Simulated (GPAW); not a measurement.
# A GW run on NaI (Fm-3m) in GPAW, with inputs changed

Aim: change inputs of a GW run on NaI (Fm-3m) and see what moves.

Program: GPAW 26.7.0. Level of theory: LDA and many-body steps on it, plane waves. Results are calculated unless marked as measured.

**1. Starting point**

It takes space group Fm-3m (No. 225, cubic). The conventional cell has a = 6.473 Å, b = 6.473 Å, c = 6.473 Å, α = 90.00°, β = 90.00°, γ = 90.00°. Nearest to Na lie 6 I at 3.24 Å. I has 6 Na at 3.24 Å nearest. Farther neighbours and most contacts between anions are not listed.

As a file:

```
Na I
1.0
     0.00000    3.23640    3.23640
     3.23640    0.00000    3.23640
     3.23640    3.23640    0.00000
Na I
1 1
Cartesian
  0.0000 0.0000 0.0000
  3.2364 3.2364 3.2364
```

The cell and positions come from the Crystallography Open Database and are kept as given unless a step says otherwise. Spin-orbit coupling is left out unless a step names it.

**2. Base**

This step: GPAW 26.7.0; G0W0 on LDA, plane waves, PAW.

G0W0 replaces the xc potential by the self-energy, built once from these orbitals. Only a window of levels is corrected, while the sums run over the empty bands that the input names.

The input, run.py:

```python
import json
import numpy as np
from gpaw.mpi import world
from gpaw.response.g0w0 import G0W0

gw = G0W0('full.gpw',
    filename='gw',
    kpts=[0],
    bands=(5, 9),
    ecut=100,
    nbands=153,
    integrate_gamma='WS',
    mpa={'npoles': 4, 'wrange': [0, 40], 'varpi': 20.0, 'eta0': 0.01, 'eta_rest': 1.0, 'alpha': 1})
gw.calculate()
res = {mode: {k: v for k, v in r.items() if k != 'sigma_eskwn'}
       for mode, r in gw.all_results.items()}

if world.rank == 0:
    with open('result.json', 'w') as f:
        json.dump(res, f, default=lambda x: x.tolist())
```

On the command line:

```sh
$ mpirun -n 4 gpaw python run.py
```

Numbers of over 12 decimals in the logs are rounded to 6 here.

Log:

```text
Using integrator: PointIntegrator
FrequencyGridDescriptor(from 0.000+0.010j to 40.000+20.000j eV, 8 points)
Nonperiodic BCs:  [False False False]
Using integrator: PointIntegrator
FrequencyGridDescriptor(from 0.000+0.010j to 40.000+20.000j eV, 8 points)
Nonperiodic BCs:  [False False False]
  ___  _ _ _
 |   || | | |
 | | || | | |
 |__ ||_____|
 |___|

BZ k-points: Symmetries present (total): 48

  [... matrices ...]
64 k-points: 4 x 4 x 4 Monkhorst-Pack grid + [1/8,1/8,1/8]
8 k-points in the irreducible part of the Brillouin zone
       k-points in crystal coordinates                weights
   0:     0.00000000    0.00000000    0.00000000          1/64
   1:     0.25000000    0.25000000    0.00000000          6/64
   2:     0.25000000    0.25000000    0.25000000          8/64
   3:     0.50000000    0.25000000   -0.25000000          6/64
   4:     0.50000000    0.25000000    0.25000000         12/64
   5:     0.50000000    0.50000000    0.00000000          3/64
   6:     0.50000000    0.50000000    0.25000000         24/64
   7:     0.50000000    0.50000000    0.50000000          4/64

Distributing spins, k-points and bands (1 x 1 x 4) over 4 processes
Number of blocks: 1

Quasi particle states:
k-points (IBZ indices): [0]
Band range: (5, 9)
  [... matrices ...]
Computational parameters:
Plane wave cut-off: 100 eV
Number of bands: 153
Coulomb cutoff: None
Broadening: 0.1 eV

fxc modes: GW
Kernel: RPA
Using multipole approximation:
  Number of poles: 4
  Energy range: Re(E[-1]) = 1.470 Hartree
  Imaginary range: Im(E[-1]) = 0.735 Hartree
  Imaginary shift: Im(E[1]) = 0.037 Hartree
  Imaginary Origin shift: Im(E[0])= 0.000 Hartree
Summing all q:

Calculating screened Coulomb potential
No Coulomb truncation
FrequencyGridDescriptor(from 0.000+0.010j to 40.000+20.000j eV, 8 points)
Removing empty qpoint cache files...

Calculating chi0 body with:
    Ground state adapter containing:
    Number of spins: 1
    Number of kpoints: 64
    Number of irreducible kpoints: 8
    Number of completely occupied states: 7
    Number of partially occupied states: 7
    Occupied states memory: 1.4765625 M / cpu

    Linear response parametrization:
    q_c: [0.0, 0.0, 0.0]
    Number of frequency points: 8
    Planewave cutoff: 100.0
    Number of bands: 153
    Number of planewaves: 169
    Broadening (eta): 1e-06
    comm.size: 4
    kncomm.size: 4
    blockcomm.size: 1

    Memory estimate of potentially large arrays:
        chi0_wGG: 3.486450 M / cpu
Integrating chi0 body.

Symmetries of q_c:
    Direct symmetries (Uq -> q): 48
    Indirect symmetries (TUq -> q): 0
In total 48 allowed symmetries.

  [... matrices ...]
8 groups of equivalent kpoints. 87.5% reduction.

Integral kind: response function
Integrating chi0 head and wings.

Symmetries of q_c:
    Direct symmetries (Uq -> q): 48
    Indirect symmetries (TUq -> q): 0
In total 48 allowed symmetries.

  [... matrices ...]
8 groups of equivalent kpoints. 87.5% reduction.

Integral kind: response function wings

Calculating chi0 body with:
    Ground state adapter containing:
    Number of spins: 1
    Number of kpoints: 64
    Number of irreducible kpoints: 8
    Number of completely occupied states: 7
    Number of partially occupied states: 7
    Occupied states memory: 1.4765625 M / cpu

    Linear response parametrization:
[... the further q-points ...]

Results:
f:      Occupation numbers
eps:     KS-eigenvalues [eV]
vxc:     KS vxc [eV]
exx:     Exact exchange [eV]
sigma:   Self-energies [eV]
dsigma:  Self-energy derivatives
Z:       Renormalization factors
qp:      QP-energies [eV]

k-point 0 (0): (0.000, 0.000, 0.000)                GW
band       f     eps     vxc     exx   sigma  dsigma       Z      qp
                                                                   GW
   5   1.000   0.450 -14.843 -17.553   1.390  -0.270   0.787  -0.589
   6   1.000   0.450 -14.843 -17.553   1.390  -0.270   0.787  -0.589
   7   0.000   3.795  -9.635  -5.434  -2.976  -0.208   0.828   4.808
   8   0.000   8.289  -8.164  -3.700  -3.393  -0.234   0.810   9.157
```

It took 39 s on 4 MPI ranks of Arm Neoverse V2, shared host; peak memory 1.2 GiB; 2.6 min of CPU time.

Numbers from this step:

| Quantity | Value |
| --- | --- |
| G0W0 gap on the points computed | 5.397 eV |
| least direct G0W0 gap on the computed points | 5.397 eV |
| Z at the valence top | 0.7874 |
| Z at the conduction bottom | 0.8278 |
| starting gap on the mesh | 3.345 eV |
| k of the valence top | 0, 0, 0 |
| k of the conduction bottom | 0, 0, 0 |

The gap on the mesh goes from 3.34 eV to 5.40 eV, a correction of +2.05 eV.

**3. Number of poles**

run.py: that of step 2 with these lines changed.

```diff
@@ -12,3 +12,3 @@
     integrate_gamma='WS',
-    mpa={'npoles': 4, 'wrange': [0, 40], 'varpi': 20.0, 'eta0': 0.01, 'eta_rest': 1.0, 'alpha': 1})
+    mpa={'npoles': 3, 'wrange': [0, 30], 'varpi': 20.0, 'eta0': 0.01, 'eta_rest': 1.0, 'alpha': 1})
 gw.calculate()
```

On the command line:

```sh
$ mpirun -n 4 gpaw python run.py
```

Log:

```text
Using integrator: PointIntegrator
FrequencyGridDescriptor(from 0.000+0.010j to 30.000+20.000j eV, 6 points)
Nonperiodic BCs:  [False False False]
Using integrator: PointIntegrator
FrequencyGridDescriptor(from 0.000+0.010j to 30.000+20.000j eV, 6 points)
Nonperiodic BCs:  [False False False]
  ___  _ _ _
 |   || | | |
 | | || | | |
 |__ ||_____|
 |___|

BZ k-points: Symmetries present (total): 48

  [... matrices ...]
64 k-points: 4 x 4 x 4 Monkhorst-Pack grid + [1/8,1/8,1/8]
8 k-points in the irreducible part of the Brillouin zone
       k-points in crystal coordinates                weights
   0:     0.00000000    0.00000000    0.00000000          1/64
   1:     0.25000000    0.25000000    0.00000000          6/64
   2:     0.25000000    0.25000000    0.25000000          8/64
[...]
6:     0.50000000    0.50000000    0.25000000         24/64
   7:     0.50000000    0.50000000    0.50000000          4/64

Distributing spins, k-points and bands (1 x 1 x 4) over 4 processes
Number of blocks: 1

Quasi particle states:
k-points (IBZ indices): [0]
Band range: (5, 9)
  [... matrices ...]
Computational parameters:
Plane wave cut-off: 100 eV
Number of bands: 153
Coulomb cutoff: None
Broadening: 0.1 eV

fxc modes: GW
Kernel: RPA
Using multipole approximation:
  Number of poles: 3
  Energy range: Re(E[-1]) = 1.102 Hartree
  Imaginary range: Im(E[-1]) = 0.735 Hartree
  Imaginary shift: Im(E[1]) = 0.037 Hartree
  Imaginary Origin shift: Im(E[0])= 0.000 Hartree
Summing all q:

Calculating screened Coulomb potential
No Coulomb truncation
FrequencyGridDescriptor(from 0.000+0.010j to 30.000+20.000j eV, 6 points)
Removing empty qpoint cache files...

Calculating chi0 body with:
    Ground state adapter containing:
    Number of spins: 1
    Number of kpoints: 64
    Number of irreducible kpoints: 8
    Number of completely occupied states: 7
    Number of partially occupied states: 7
    Occupied states memory: 1.4765625 M / cpu

    Linear response parametrization:
    q_c: [0.0, 0.0, 0.0]
    Number of frequency points: 6
    Planewave cutoff: 100.0
    Number of bands: 153
    Number of planewaves: 169
    Broadening (eta): 1e-06
    comm.size: 4
    kncomm.size: 4
    blockcomm.size: 1

    Memory estimate of potentially large arrays:
        chi0_wGG: 2.614838 M / cpu
Integrating chi0 body.

Symmetries of q_c:
    Direct symmetries (Uq -> q): 48
    Indirect symmetries (TUq -> q): 0
In total 48 allowed symmetries.

  [... matrices ...]
8 groups of equivalent kpoints. 87.5% reduction.

Integral kind: response function
Integrating chi0 head and wings.

Symmetries of q_c:
    Direct symmetries (Uq -> q): 48
    Indirect symmetries (TUq -> q): 0
In total 48 allowed symmetries.

  [... matrices ...]
8 groups of equivalent kpoints. 87.5% reduction.

Integral kind: response function wings

Calculating chi0 body with:
    Ground state adapter containing:
    Number of spins: 1
    Number of kpoints: 64
    Number of irreducible kpoints: 8
    Number of completely occupied states: 7
    Number of partially occupied states: 7
    Occupied states memory: 1.4765625 M / cpu

    Linear response parametrization:
[... the further q-points ...]

Results:
f:      Occupation numbers
eps:     KS-eigenvalues [eV]
vxc:     KS vxc [eV]
exx:     Exact exchange [eV]
sigma:   Self-energies [eV]
dsigma:  Self-energy derivatives
Z:       Renormalization factors
qp:      QP-energies [eV]

k-point 0 (0): (0.000, 0.000, 0.000)                GW
band       f     eps     vxc     exx   sigma  dsigma       Z      qp
                                                                   GW
   5   1.000   0.450 -14.843 -17.553   1.447  -0.271   0.787  -0.543
   6   1.000   0.450 -14.843 -17.553   1.447  -0.271   0.787  -0.543
   7   0.000   3.795  -9.635  -5.434  -2.952  -0.208   0.828   4.829
   8   0.000   8.289  -8.164  -3.700  -3.364  -0.232   0.812   9.182
```

Run time: 33 s. Hardware: 4 MPI ranks; peak memory 1.2 GiB; 2.2 min of CPU time.

This step gave:

```yaml
g0w0_gap_on_the_points_computed: 5.372 eV
least_direct_g0w0_gap_on_the_computed_points: 5.372 eV
z_at_the_valence_top: 0.7869
z_at_the_conduction_bottom: 0.8281
starting_gap_on_the_mesh: 3.345 eV
k_of_the_valence_top: 0, 0, 0
k_of_the_conduction_bottom: 0, 0, 0
```

Against G0W0 in GPAW (4×4×4 mesh, 153 bands, screening to 100 eV, multipole), the gap moves by −0.025 eV.

**4. Side by side**

Times are wall times on 4 MPI ranks of Arm Neoverse V2, shared host, good to a factor of about two.

```csv
run,mesh,bands,screening cutoff (eV),DFT gap (eV),gap on the mesh (eV),direct (eV),time
base,4×4×4,153,100,3.345,5.397,5.397,39 s
number of poles,4×4×4,153,100,3.345,5.372,5.372,33 s
```

**5. What came out**

```json
{"base": "5.397 eV", "number of poles": "5.372 eV", "known limits": "not at the basis limit; no spin-orbit coupling"}
```

Number of poles: −0.025 eV against base. Bands and cutoff are finite, so the gap is not at the basis limit. The miss can reach some tenths of an eV and take either sign; the mesh is an error of its own. These stock PAW sets were not made for GW; the filled d or f shell of I lies in the frozen core, which bears on start and correction. In the G0W0 runs levels were corrected at 1 k point alone, so a gap called «on the mesh» is the least over those, and an edge elsewhere would be missed. The many-body steps are scalar-relativistic: spin-orbit coupling is not in them.

[Paths, hosts, dates, memory and timing lines, banners, echoed tables and standing remarks are left out of the program output.]

[Logs are printed without paths, hosts, clocks, repeated set-up lines and the standing remarks that a program may print on its own settings, such as how far it seeks lower states.]

[Runs of the session that timed out or met a known fault of the program may be left out.]

[Hosts, paths, dates, database ids (printed as entryN), source tags and the programs' standing remarks are cut or masked in the printed files.]
